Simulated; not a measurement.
# LiF (Fm-3m): Co_Li, q = +1

One charge state (+1) of a substitutional impurity in LiF (Fm-3m), run in a cell of 54 host atoms with 1 Li taken out and 1 Co put in.

Program: an electronic-structure code. Level of theory: plane-wave PAW DFT, PBEsol; relaxation and single points of a defect supercell at fixed charge in a uniform background. Results are calculated unless marked as measured.

## Step 1: Starting point

The cell holds 54 atoms: 26 Li, 27 F and 1 Co. Its edges and angles: a = 8.499 Å, b = 8.499 Å, c = 8.499 Å, α = 60.0°, β = 60.0°, γ = 60.0°. It derives from LiF (space group Fm-3m). Nearest the centre at fractional (0.667, 0.667, 0.333): Co51 at 0.00 Å, F28 at 2.00 Å, F34 at 2.00 Å, F32 at 2.00 Å, F44 at 2.00 Å, F46 at 2.00 Å, F50 at 2.00 Å, Li13 at 2.83 Å. The cell carries charge +1.

Screening for the image-charge correction: ε∞ = 2.09, ε0 = 9.46, from a response run on this crystal (DFPT, PBEsol) at that run's own cell.

The cell's shortest repeat is 8.5 Å.

The run is spin-polarised, with the moment locked to 3 μB.

## Step 2: Relaxation, PBEsol

Each atom starts 0.05 Å or so off its site in a random direction: a symmetric start keeps its symmetry, and would miss off-centre moves and Jahn–Teller distortions. Forces are taken at one point at (¼, ¼, ¼). The cell holds 1 electron fewer than the neutral one, with a uniform background that keeps it neutral on the whole. The moment is locked at 3 μB to get this spin state; other moments, where tried, are runs of their own.

File qp1_M3.relax/input.yaml:

```yaml
crystal:
  lattice:
    - [0.0, 6.00988155, 6.00988155]
    - [6.00988155, 0.0, 6.00988155]
    - [6.00988155, 6.00988155, 0.0]
  atoms:
    - { symbol: Li, position: [0.0, 0.0, 0.0] }
    - { symbol: F, position: [0.16666667, 0.16666667, 0.16666667] }
    - { symbol: Li, position: [0.0, 0.0, 0.33333333] }
    - { symbol: F, position: [0.16666667, 0.16666667, 0.5] }
    - { symbol: Li, position: [0.0, 0.0, 0.66666667] }
    - { symbol: F, position: [0.16666667, 0.16666667, 0.83333333] }
    - { symbol: Li, position: [0.0, 0.33333333, 0.0] }
    - { symbol: F, position: [0.16666667, 0.5, 0.16666667] }
    - { symbol: Li, position: [0.0, 0.33333333, 0.33333333] }
    - { symbol: F, position: [0.16666667, 0.5, 0.5] }
    - { symbol: Li, position: [0.0, 0.33333333, 0.66666667] }
    - { symbol: F, position: [0.16666667, 0.5, 0.83333333] }
    - { symbol: Li, position: [0.0, 0.66666667, 0.0] }
    - { symbol: F, position: [0.16666667, 0.83333333, 0.16666667] }
    - { symbol: Li, position: [0.0, 0.66666667, 0.33333333] }
    - { symbol: F, position: [0.16666667, 0.83333333, 0.5] }
    - { symbol: Li, position: [0.0, 0.66666667, 0.66666667] }
    - { symbol: F, position: [0.16666667, 0.83333333, 0.83333333] }
    - { symbol: Li, position: [0.33333333, 0.0, 0.0] }
    - { symbol: F, position: [0.5, 0.16666667, 0.16666667] }
    - { symbol: Li, position: [0.33333333, 0.0, 0.33333333] }
    - { symbol: F, position: [0.5, 0.16666667, 0.5] }
    - { symbol: Li, position: [0.33333333, 0.0, 0.66666667] }
    - { symbol: F, position: [0.5, 0.16666667, 0.83333333] }
    - { symbol: Li, position: [0.33333333, 0.33333333, 0.0] }
    - { symbol: F, position: [0.5, 0.5, 0.16666667] }
    - { symbol: Li, position: [0.33333333, 0.33333333, 0.33333333] }
    - { symbol: F, position: [0.5, 0.5, 0.5] }
    - { symbol: Li, position: [0.33333333, 0.33333333, 0.66666667] }
    - { symbol: F, position: [0.5, 0.5, 0.83333333] }
    - { symbol: Li, position: [0.33333333, 0.66666667, 0.0] }
    - { symbol: F, position: [0.5, 0.83333333, 0.16666667] }
    - { symbol: Li, position: [0.33333333, 0.66666667, 0.33333333] }
    - { symbol: F, position: [0.5, 0.83333333, 0.5] }
    - { symbol: Li, position: [0.33333333, 0.66666667, 0.66666667] }
    - { symbol: F, position: [0.5, 0.83333333, 0.83333333] }
    - { symbol: Li, position: [0.66666667, 0.0, 0.0] }
    - { symbol: F, position: [0.83333333, 0.16666667, 0.16666667] }
    - { symbol: Li, position: [0.66666667, 0.0, 0.33333333] }
    - { symbol: F, position: [0.83333333, 0.16666667, 0.5] }
    - { symbol: Li, position: [0.66666667, 0.0, 0.66666667] }
    - { symbol: F, position: [0.83333333, 0.16666667, 0.83333333] }
    - { symbol: Li, position: [0.66666667, 0.33333333, 0.0] }
    - { symbol: F, position: [0.83333333, 0.5, 0.16666667] }
    - { symbol: Li, position: [0.66666667, 0.33333333, 0.33333333] }
    - { symbol: F, position: [0.83333333, 0.5, 0.5] }
    - { symbol: Li, position: [0.66666667, 0.33333333, 0.66666667] }
    - { symbol: F, position: [0.83333333, 0.5, 0.83333333] }
    - { symbol: Li, position: [0.66666667, 0.66666667, 0.0] }
    - { symbol: F, position: [0.83333333, 0.83333333, 0.16666667] }
    - { symbol: Co, position: [0.66666667, 0.66666667, 0.33333333], spin: 3.0 }
    - { symbol: F, position: [0.83333333, 0.83333333, 0.5] }
    - { symbol: Li, position: [0.66666667, 0.66666667, 0.66666667] }
    - { symbol: F, position: [0.83333333, 0.83333333, 0.83333333] }
  host:
    repeats: [3, 3, 3]
    atoms:
      - { symbol: Li, position: [0.0, 0.0, 0.0] }
      - { symbol: F, position: [0.5, 0.5, 0.5] }
total_charge: 1
basis:
  ecutwfc: 420
  xc_grid: 2
hamiltonian:
  xc: pbesol
  pseudopotentials: { kind: paw, paw: { folder: soft_1 }, xc_functional: pbe }
kpoints:
  mp_grid: { grid: [1, 1, 1], shift: [0.25, 0.25, 0.25] }
magnetization:
  spin_polarized: true
  initial_magnetization: 3
  spin_locking: { lock_magnetization: hard }
scf:
  occupations: { method: fixed }
  max_iter: 80
output:
  forces: true
  charged_corrections:
    epsilon: 2.09
    static_epsilon: 9.46
    defect_position: [0.666667, 0.666667, 0.333333]
relax:
  f_tol: 0.02
  max_steps: 80
  random_displacement: { amplitude: 0.05, seed: 2318 }
checkpoint:
  write: "../qp1_M3.relax.run"
  compress: false
  write_wavefunctions: true
  write_every: 100000
```

Command:

```console
$ dft run input.yaml --threads 4 --pin off --max-ram 7536MiB --backend cpu --events-out ev --progress --plain --runs-dir out
```

Numbers of over 12 decimals in the logs are rounded to 6 here.

The program printed:

```text
[... repeated set-up lines and file paths are left out, and long positions are rounded to six places ...]
Engine: dft, aarch64-unknown-linux-gnu
Pseudopotentials: kind: paw
Pseudopotential: Li, paw, valence charge 3, recommended cutoff 420 eV (normal), soft_1/Li.paw
Pseudopotential: F, paw, valence charge 7, recommended cutoff 420 eV (normal), soft_1/F.paw
Pseudopotential: Co, paw, valence charge 17, recommended cutoff 420 eV (normal), soft_1/Co.paw
Functional definition: PBEsol
  exchange = pbesol_x
  correlation = pbesol_c
Crystal: 54 atoms, lattice volume = 434.138 Å³
Basis set: ecut = 420 eV, 8441 PW (Γ), exchange–correlation on 120×120×120 points (8 copies of the dense FFT grid, shifted against one another)
Bands: 197, of which v1, the nominal top of the filled ones, is band 142 counted from 1 (141 counted from 0)
Symmetry: 1 space group operations
k-points: 1
Non-local potential: Li, projectors of the file, l = 0: 3, l = 1: 2, l = 2: 1
Non-local potential: F, projectors of the file, l = 0: 2, l = 1: 2, l = 2: 1
Non-local potential: Co, projectors of the file, l = 0: 3, l = 1: 2, l = 2: 3, l = 3: 1
PAW form: soft (Blöchl's): semilocal exchange-correlation on the pseudo side does not see the compensation charge
PAW frozen core: F, regenerated for the run's functional, and the local potential with it (the file was generated under x = pbe(κ = 0.804, μ = 0.219515), c = pbe(β = 0.066725))
PAW frozen core: Co, regenerated for the run's functional, and the local potential with it (the file was generated under x = pbe(κ = 0.804, μ = 0.219515), c = pbe(β = 0.066725))
PAW one-centre angular grid: Li, 110 points (default); XC on 64 Gauss nodes
PAW one-centre angular grid: F, 110 points (default); XC on 64 Gauss nodes
PAW one-centre angular grid: Co, 590 points (default); XC on 64 Gauss nodes
Initial density: superposition of atomic densities (chi_scale 0.1, normalization cell, long waves kept (reshape's long-wave potential 0.75 eV rms))
Starting moments: Σ|m| = 3 μB on 1 of 54 sites
Initial wavefunctions: pseudopotential atomic-orbital guess
Functional: x = pbesol(κ = 0.804, μ = 0.123457), c = pbesol(β = 0.046)
SCF iter   1: F=—  HF=-32123.599054 eV  |F-HF|=—  |Δ(HF+E_count)|=         —  Δρ=1.97e-1 (↑6.95e-2 ↓1.97e-1)  dr2=2.86e2  dr2_m=1.84e1  M=3.000 μB ∫|m|=3.185 μB  β_m=0.30  ethr=3.10e-3  ⟨swp⟩=5.0  Hψ=1355  notcnv=0  defer=98
preconditioner: auto → Resta (q_TF=auto, 2.540 Å⁻¹)  ε∞=2.9  [insulator: Δε(μ)=0.106 eV  Ē_g=19.428 eV  n_scr=112 (ndim 8)  ℏωp=26.6 eV  f_vac=0.000  ε∞_Penn≈2.9]
spin=Collinear: Resta preconditioning applied to the charge; magnetization (m = ρ↑ − ρ↓) channel mixes plain (no charge-response kernel on spin).
SCF iter   2: F=—  HF=-32067.385866 eV  |F-HF|=—  |Δ(HF+E_count)|=    5.62e1  Δρ=4.49e-2 (↑2.63e-2 ↓4.49e-2)  dr2=9.03e0  dr2_m=1.40e0  M=3.000 μB ∫|m|=3.119 μB  β_m=0.29  ethr=3.10e-3  ⟨swp⟩=4.5  Hψ=1010  notcnv=0  defer=106
SCF iter   3: F=—  HF=-32065.824139 eV  |F-HF|=—  |Δ(HF+E_count)|=    1.56e0  Δρ=2.80e-2 (↑2.06e-2 ↓2.80e-2)  dr2=4.16e0  dr2_m=8.08e-1  M=3.000 μB ∫|m|=3.096 μB  β_m=0.59  ethr=3.10e-3  ⟨swp⟩=2.5  Hψ=701  notcnv=0  defer=105
SCF iter   4: F=—  HF=-32066.624289 eV  |F-HF|=—  |Δ(HF+E_count)|=   8.00e-1  Δρ=2.14e-2 (↑6.19e-3 ↓2.14e-2)  dr2=1.04e0  dr2_m=3.96e-1  M=3.000 μB ∫|m|=3.076 μB  β_m=0.55  ethr=1.47e-3  ⟨swp⟩=2.5  Hψ=704  notcnv=0  defer=104
SCF iter   5: F=—  HF=-32066.635667 eV  |F-HF|=—  |Δ(HF+E_count)|=   1.14e-2  Δρ=7.01e-3 (↑2.86e-3 ↓7.01e-3)  dr2=2.06e-1  dr2_m=3.72e-2  M=3.000 μB ∫|m|=3.066 μB  β_m=0.60  ethr=3.69e-4  ⟨swp⟩=2.5  Hψ=561  notcnv=0  defer=107
SCF iter   6: F=—  HF=-32066.713632 eV  |F-HF|=—  |Δ(HF+E_count)|=   7.80e-2  Δρ=4.94e-3 (↑1.31e-3 ↓4.94e-3)  dr2=7.61e-2  dr2_m=2.01e-2  M=3.000 μB ∫|m|=3.064 μB  β_m=0.69  ethr=7.29e-5  ⟨swp⟩=3.0  Hψ=587  notcnv=0  defer=107
SCF iter   7: F=—  HF=-32066.725705 eV  |F-HF|=—  |Δ(HF+E_count)|=   1.21e-2  Δρ=4.52e-3 (↑1.11e-3 ↓4.52e-3)  dr2=4.02e-2  dr2_m=1.84e-2  M=3.000 μB ∫|m|=3.063 μB  β_m=0.80  ethr=2.69e-5  ⟨swp⟩=2.5  Hψ=581  notcnv=0  defer=107
SCF iter   8: F=—  HF=-32066.736835 eV  |F-HF|=—  |Δ(HF+E_count)|=   1.11e-2  Δρ=4.91e-3 (↑2.65e-4 ↓4.91e-3)  dr2=2.70e-2  dr2_m=2.39e-2  M=3.000 μB ∫|m|=3.062 μB  β_m=0.90  ethr=1.42e-5  ⟨swp⟩=3.0  Hψ=647  notcnv=0  defer=107
SCF iter   9: F=—  HF=-32066.760557 eV  |F-HF|=—  |Δ(HF+E_count)|=   2.37e-2  Δρ=3.11e-3 (↑1.10e-3 ↓3.11e-3)  dr2=2.45e-2  dr2_m=7.96e-3  M=3.000 μB ∫|m|=3.065 μB  β_m=0.95  ethr=9.53e-6  ⟨swp⟩=3.0  Hψ=640  notcnv=0  defer=107
SCF iter  10: F=—  HF=-32066.756723 eV  |F-HF|=—  |Δ(HF+E_count)|=   3.83e-3  Δρ=3.13e-3 (↑1.99e-4 ↓3.13e-3)  dr2=1.12e-2  dr2_m=9.68e-3  M=3.000 μB ∫|m|=3.063 μB  β_m=0.92  ethr=8.64e-6  ⟨swp⟩=3.0  Hψ=586  notcnv=0  defer=107
SCF iter  11: F=—  HF=-32066.760848 eV  |F-HF|=—  |Δ(HF+E_count)|=   4.13e-3  Δρ=1.57e-3 (↑1.94e-4 ↓1.57e-3)  dr2=2.98e-3  dr2_m=2.41e-3  M=3.000 μB ∫|m|=3.063 μB  β_m=0.92  ethr=3.96e-6  ⟨swp⟩=3.0  Hψ=586  notcnv=0  defer=107
SCF iter  12: F=—  HF=-32066.761907 eV  |F-HF|=—  |Δ(HF+E_count)|=   1.06e-3  Δρ=1.78e-3 (↑5.21e-5 ↓1.78e-3)  dr2=3.44e-3  dr2_m=3.15e-3  M=3.000 μB ∫|m|=3.063 μB  β_m=0.23  ethr=1.05e-6  ⟨swp⟩=2.0  Hψ=583  notcnv=0  defer=104
SCF iter  13: F=—  HF=-32066.763257 eV  |F-HF|=—  |Δ(HF+E_count)|=   1.35e-3  Δρ=1.70e-3 (↑3.87e-4 ↓1.70e-3)  dr2=3.54e-3  dr2_m=2.92e-3  M=3.000 μB ∫|m|=3.063 μB  β_m=0.24  ethr=1.05e-6  ⟨swp⟩=2.0  Hψ=644  notcnv=0  defer=106
SCF iter  14: F=-32066.767794 eV  HF=-32066.767963 eV  |F-HF|=1.69e-4  |Δ(HF+E_count)|=   4.71e-3  Δρ=1.42e-3 (↑2.42e-4 ↓1.42e-3)  dr2=2.70e-3  dr2_m=2.01e-3  M=3.000 μB ∫|m|=3.062 μB  β_m=0.48  ethr=1.05e-6  ⟨swp⟩=3.0  Hψ=590  notcnv=0  defer=107
SCF iter  15: F=-32066.769020 eV  HF=-32066.768797 eV  |F-HF|=2.23e-4  |Δ(HF+E_count)|=   8.34e-4  Δρ=1.86e-3 (↑1.31e-4 ↓1.86e-3)  dr2=4.00e-3  dr2_m=3.41e-3  M=3.000 μB ∫|m|=3.062 μB  β_m=0.74  ethr=9.55e-7  ⟨swp⟩=3.0  Hψ=640  notcnv=0  defer=107
SCF iter  16: F=-32066.770030 eV  HF=-32066.770054 eV  |F-HF|=2.42e-5  |Δ(HF+E_count)|=   1.26e-3  Δρ=7.69e-4 (↑1.51e-4 ↓7.69e-4)  dr2=9.06e-4  dr2_m=5.52e-4  M=3.000 μB ∫|m|=3.062 μB  β_m=0.81  ethr=9.55e-7  ⟨swp⟩=2.0  Hψ=583  notcnv=0  defer=107
SCF iter  17: F=-32066.770737 eV  HF=-32066.770756 eV  |F-HF|=1.88e-5  |Δ(HF+E_count)|=   7.01e-4  Δρ=2.37e-4 (↑7.95e-5 ↓2.37e-4)  dr2=1.15e-4  dr2_m=4.85e-5  M=3.000 μB ∫|m|=3.062 μB  β_m=0.90  ethr=3.20e-7  ⟨swp⟩=2.0  Hψ=583  notcnv=0  defer=107
SCF iter  18: F=-32066.770699 eV  HF=-32066.770744 eV  |F-HF|=4.55e-5  |Δ(HF+E_count)|=   1.15e-5  Δρ=2.22e-4 (↑7.90e-5 ↓2.22e-4)  dr2=1.09e-4  dr2_m=4.12e-5  M=3.000 μB ∫|m|=3.062 μB  β_m=0.75  ethr=4.08e-8  ⟨swp⟩=3.0  Hψ=587  notcnv=0  defer=107
SCF iter  19: F=-32066.770795 eV  HF=-32066.770805 eV  |F-HF|=9.83e-6  |Δ(HF+E_count)|=   6.03e-5  Δρ=1.45e-4 (↑2.33e-5 ↓1.45e-4)  dr2=3.14e-5  dr2_m=1.97e-5  M=3.000 μB ∫|m|=3.062 μB  β_m=0.78  ethr=3.86e-8  ⟨swp⟩=3.0  Hψ=587  notcnv=0  defer=107
SCF iter  20: F=-32066.770800 eV  HF=-32066.770799 eV  |F-HF|=1.08e-6  |Δ(HF+E_count)|=   5.69e-6  Δρ=1.19e-4 (↑1.81e-5 ↓1.19e-4)  dr2=1.72e-5  dr2_m=1.36e-5  M=3.000 μB ∫|m|=3.062 μB  β_m=0.85  ethr=1.11e-8  ⟨swp⟩=2.0  Hψ=581  notcnv=0  defer=107
SCF iter  21: F=-32066.770816 eV  HF=-32066.770817 eV  |F-HF|=3.38e-7  |Δ(HF+E_count)|=   1.77e-5  Δρ=3.52e-5 (↑9.99e-6 ↓3.52e-5)  dr2=2.16e-6  dr2_m=1.11e-6  M=3.000 μB ∫|m|=3.062 μB  ethr=3.53e-9  ⟨swp⟩=4.0  Hψ=1253  notcnv=0
at 1 of the mixer's solves, the last at iteration 13, it left a direction of its history that read negative out of its fit and stepped the other way along it
SCF 1 converged in 21 iterations: F = -32066.770816 eV  dr2 = 2.16e-6
  greatest PAW one-centre occupation: 1.004 electrons in one spin orbital (limit 2), on the Co atom at site 50 (counted from 0), in its partial waves of l = 1
relax step   1: F+E_penalty+E_count = -32066.77081621 eV  Δ(F+E_penalty+E_count) = +0.000e0 eV  max|allowed force component| = 9.916e-1 eV/Å  Δτ_max = 0.0000 Å  (21 SCF iters, dr2 threshold 1.00e-5 eV, accepted)
[... the SCF cycles and remarks between the steps are left out from here to the last step ...]
relax step   2: F+E_penalty+E_count = -32067.17490282 eV  Δ(F+E_penalty+E_count) = -4.041e-1 eV  max|allowed force component| = 6.235e-1 eV/Å  Δτ_max = 0.0458 Å  (6 SCF iters, dr2 threshold 6.15e-5 eV, accepted)
relax step   3: F+E_penalty+E_count = -32067.40836757 eV  Δ(F+E_penalty+E_count) = -2.335e-1 eV  max|allowed force component| = 1.554e-1 eV/Å  Δτ_max = 0.0794 Å  (8 SCF iters, dr2 threshold 2.43e-5 eV, accepted)
relax step   4: F+E_penalty+E_count = -32067.41504045 eV  Δ(F+E_penalty+E_count) = -6.673e-3 eV  max|allowed force component| = 2.429e-2 eV/Å  Δτ_max = 0.0141 Å  (6 SCF iters, dr2 threshold 1.51e-6 eV, accepted)
relax step   5: F+E_penalty+E_count = -32067.41517844 eV  Δ(F+E_penalty+E_count) = -1.380e-4 eV  max|allowed force component| = 1.291e-3 eV/Å  Δτ_max = 0.0019 Å  (6 SCF iters, accepted)
SCF iter   1: F=—  HF=-32067.415180 eV  |F-HF|=—  |Δ(HF+E_count)|=         —  Δρ=1.50e-5 (↑1.33e-5 ↓1.50e-5)  dr2=1.47e-6  dr2_m=4.35e-8  M=3.000 μB ∫|m|=3.061 μB  β_m=0.30  ethr=4.81e-9  ⟨swp⟩=4.0  Hψ=700  notcnv=0  defer=98
SCF iter   2: F=—  HF=-32067.415180 eV  |F-HF|=—  |Δ(HF+E_count)|=   2.00e-7  Δρ=1.10e-5 (↑9.43e-6 ↓1.10e-5)  dr2=7.76e-7  dr2_m=3.17e-8  M=3.000 μB ∫|m|=3.061 μB  β_m=0.65  ethr=5.19e-10  ⟨swp⟩=1.0  Hψ=410  notcnv=0  defer=98
SCF iter   3: F=-32067.415181 eV  HF=-32067.415181 eV  |F-HF|=3.34e-8  |Δ(HF+E_count)|=   2.82e-7  Δρ=4.10e-6 (↑1.93e-6 ↓4.10e-6)  dr2=6.06e-8  dr2_m=1.22e-8  M=3.000 μB ∫|m|=3.061 μB  ethr=3.53e-11  ⟨swp⟩=2.0  Hψ=1263  notcnv=0
SCF 6 converged in 3 iterations: F = -32067.415181 eV  dr2 = 6.06e-8
relax step   6: F+E_penalty+E_count = -32067.41518062 eV  Δ(F+E_penalty+E_count) = -2.181e-6 eV  max|allowed force component| = 4.957e-4 eV/Å  Δτ_max = 0.0003 Å  (3 SCF iters, accepted)
NSCF: frozen V_eff on 1 k-points
the search or the solves at the SCF's close may have found levels that the self-consistency loop had missed (the run counts none). By its estimate they hold under 1e-12 electrons; where the run keeps them, the occupations were computed again with them
the band table was solved once a step of the walk had ended and its energy, with any forces and stress, was formed, with the checks that follow a solve (1878 applications of the Hamiltonian). They found nothing against the state; [...]
SCF converged after 3 iterations
Magnetization: 3.0000 μB (143.0000 up, 140.0000 down)
Absolute magnetization: 3.0574 μB (∫|ρ↑−ρ↓|, with the PAW one-centre terms)
Spin contamination: 0.0035 ħ² per cell (⟨S²⟩ above its minimum at these occupations)
Per-site moments (μB) at R_I (Å): [(0.000694778, 0.812005), (0.000633554, 0.804902), (-4.902173312703575e-6, 0.827028), [... 51 left out ...]
Free energy (F): -32067.415181 eV
Harris-Foulkes:  -32067.415181 eV  (|F-HF|=3.34e-8)
Internal energy: -32067.415181 eV  (E = F + TS)
E sigma→0 (E₀):  -32067.415181 eV
Fermi energy:    4.858145 (↑ 3.761179, ↓ 4.858145) eV
--- Per-component energies (eV) ---
  E_band       = -3440.681912
  E_kinetic    = 6084.239622
  E_local      = -21797.001406  (includes V_loc(G=0)·N_el)
  E_nonlocal   = 2303.139705
  E_hartree    = 8005.788139
  E_xc         = -2388.824789
  E_vxc        = -3085.759546  (∫ρ·V_xc dr)
  E_paw        = -7485.193196  (= ΣΔE_a)
  E_vpaw       = -2956.892171  (= ΣTr[D̂ρ^β])
  E_aug_tail   = 0.025923  (compensation charges beyond the density's cutoff)
  E_ewald      = -16790.923550
  E_core_change = 1.334371  (= ΣΔE_core)
  E_smearing   = -0.000000  (= −TS)
  E_closure    = 0.000000  (closes the sum)
  E_deformation_potential = 16.118762  (in the stress; not in F)
  Σ components = -32067.415181   (vs F -32067.415181, Δ=0.00e0)
--- Forces (eV/Å), atoms counted from 1 ---
  atom   1  Li     0.00001004     0.00005660    -0.00001958
  atom   2  F      0.00014383     0.00003489    -0.00004746
  [... 25 atoms left out ...]
  atom  28  F      0.00032441    -0.00020454    -0.00040929
  [... 3 atoms left out ...]
  atom  32  F     -0.00019532    -0.00014491    -0.00033413
  [... 1 atom left out ...]
  atom  34  F      0.00011710     0.00017512    -0.00022422
  atom  35  Li    -0.00027111     0.00000199     0.00015626
  [... 8 atoms left out ...]
  atom  44  F      0.00013749    -0.00027985     0.00034293
  [... 1 atom left out ...]
  atom  46  F      0.00031112    -0.00000115     0.00029168
  atom  47  Li     0.00009484     0.00017188    -0.00019449
  [... 2 atoms left out ...]
  atom  50  F     -0.00018921     0.00020605     0.00049681
  atom  51  Co    -0.00028352     0.00000363    -0.00006270
  [... 1 atom left out ...]
  atom  53  Li    -0.00014633    -0.00011376     0.00000027
  [... 1 atom left out ...]
  max |Σ_I F_I| component: 6.51e-5 eV/Å
--- Charged-cell corrections in eV (Makov–Payne, q = +1.000 e, ε = 9.460) ---
  F (periodic)     = -32067.415181  (uncorrected; the corrections below are reported, never added to it)
  E_corr1          = +0.290309  (monopole, q²α_M/2εL)
  F Makov-Payne    = -32067.124871  (F + E_corr1; no measured alignment; for a localised charge, not one spread in a band: unchecked)
  no potential alignment in this run, which stands beside a crystal: run the host's input off dft write-host-input, and read the two finished runs by dft place-levels (neither reads a slab, a wire or a sheet, whose cell leaves a vacuum)
--- Band table (eV) ---
  k-point 0 ↑: bands = ["-91.4601", "-55.5135", "-54.5756", "-54.5652", [... 189 left out ...] "18.8338", "18.8633", "18.8871", "19.3255"]
  k-point 0 ↓: bands = ["-88.2667", "-52.0275", "-51.6415", "-51.6360", [... 189 left out ...] "18.8583", "18.9100", "18.9123", "19.3382"]
--- Relaxed structure (6 steps of the walk, 6 accepted, 0 SCFs on fresh bases) ---
  F+E_penalty+E_count = -32067.41518062 eV   max|allowed force component| = 4.957e-4 eV/Å
  atoms:
    - { symbol: Li, position: [0.002415, 0.002721, -0.001737] }
    - { symbol: F, position: [0.166086, 0.166607, 0.167328] }
    [... 25 atoms left out ...]
    - { symbol: F, position: [0.498472, 0.499991, 0.501559] }
    [... 3 atoms left out ...]
    - { symbol: F, position: [0.498981, 0.833212, 0.167407] }
    [... 1 atom left out ...]
    - { symbol: F, position: [0.498995, 0.833253, 0.502104] }
    - { symbol: Li, position: [0.323716, 0.666623, 0.676849] }
    [... 8 atoms left out ...]
    - { symbol: F, position: [0.833131, 0.499974, 0.166904] }
    [... 1 atom left out ...]
    - { symbol: F, position: [0.833149, 0.500019, 0.501592] }
    - { symbol: Li, position: [0.665650, 0.324390, 0.677536] }
    [... 2 atoms left out ...]
    - { symbol: F, position: [0.833657, 0.833240, 0.167441] }
    - { symbol: Co, position: [0.666061, 0.666621, 0.334502] }
    [... 1 atom left out ...]
    - { symbol: Li, position: [0.666088, 0.666665, 0.676878] }
    [... 1 atom left out ...]
```

It took 67 s on 4 threads of Arm Neoverse V1, shared host; peak memory 1.3 GiB.

The steps of the relaxation:

| step | energy less that of the first step (eV) | largest force component (eV/Å) |
| --- | --- | --- |
| 1 | 0.0000 | 0.9916 |
| 2 | -0.4041 | 0.6235 |
| 3 | -0.6376 | 0.1554 |
| 4 | -0.6442 | 0.0243 |
| 5 | -0.6444 | 0.0013 |
| 6 | -0.6444 | 0.0005 |

The atoms that moved most (Å, from the sites as typed, ahead of the random displacement, the mean shift of all atoms taken out):

| atom | dx | dy | dz | length |
| --- | --- | --- | --- | --- |
| Li39 | 0.056 | 0.005 | 0.056 | 0.080 |
| Li45 | -0.056 | -0.005 | -0.056 | 0.080 |
| Li37 | -0.005 | -0.056 | 0.056 | 0.079 |
| Li21 | 0.056 | -0.056 | -0.005 | 0.079 |
| Li47 | 0.005 | 0.056 | -0.056 | 0.079 |
| Li9 | -0.056 | 0.056 | 0.005 | 0.079 |
| Li15 | 0.000 | 0.055 | 0.055 | 0.077 |
| Li33 | 0.000 | -0.055 | -0.055 | 0.077 |

The largest force component ends at 0.0005 eV/Å, within the tolerance of 0.02 eV/Å. The energy fell by 0.64 eV, counted from the randomly displaced start.

Neighbours of Co51 at the end:

| atom | distance (Å) |
| --- | --- |
| F32 | 2.008 |
| F46 | 2.008 |
| F50 | 2.009 |
| F28 | 2.009 |
| F34 | 2.009 |
| F44 | 2.009 |
| Li13 | 2.910 |
| Li35 | 2.910 |
| Li53 | 2.910 |
| Li49 | 2.910 |
| Li15 | 2.910 |
| Li33 | 2.910 |
| Li9 | 2.912 |
| Li21 | 2.912 |
| Li47 | 2.912 |
| Li37 | 2.912 |

(Continued in part 2 of 2.)

[Logs are printed without paths, hosts, clocks, repeated set-up lines and the standing remarks that a program may print on its own settings, such as how far it seeks lower states.]

[Hosts, paths, dates, database ids (printed as entryN), source tags and the programs' standing remarks are cut or masked in the printed files.]

[A defect's name tells the site on which it was built; relaxed atoms can leave that site.]

[For some hosts the program warned that the k-mesh of the response run may be too coarse for force constants and the static dielectric constant; such warnings are not shown here.]
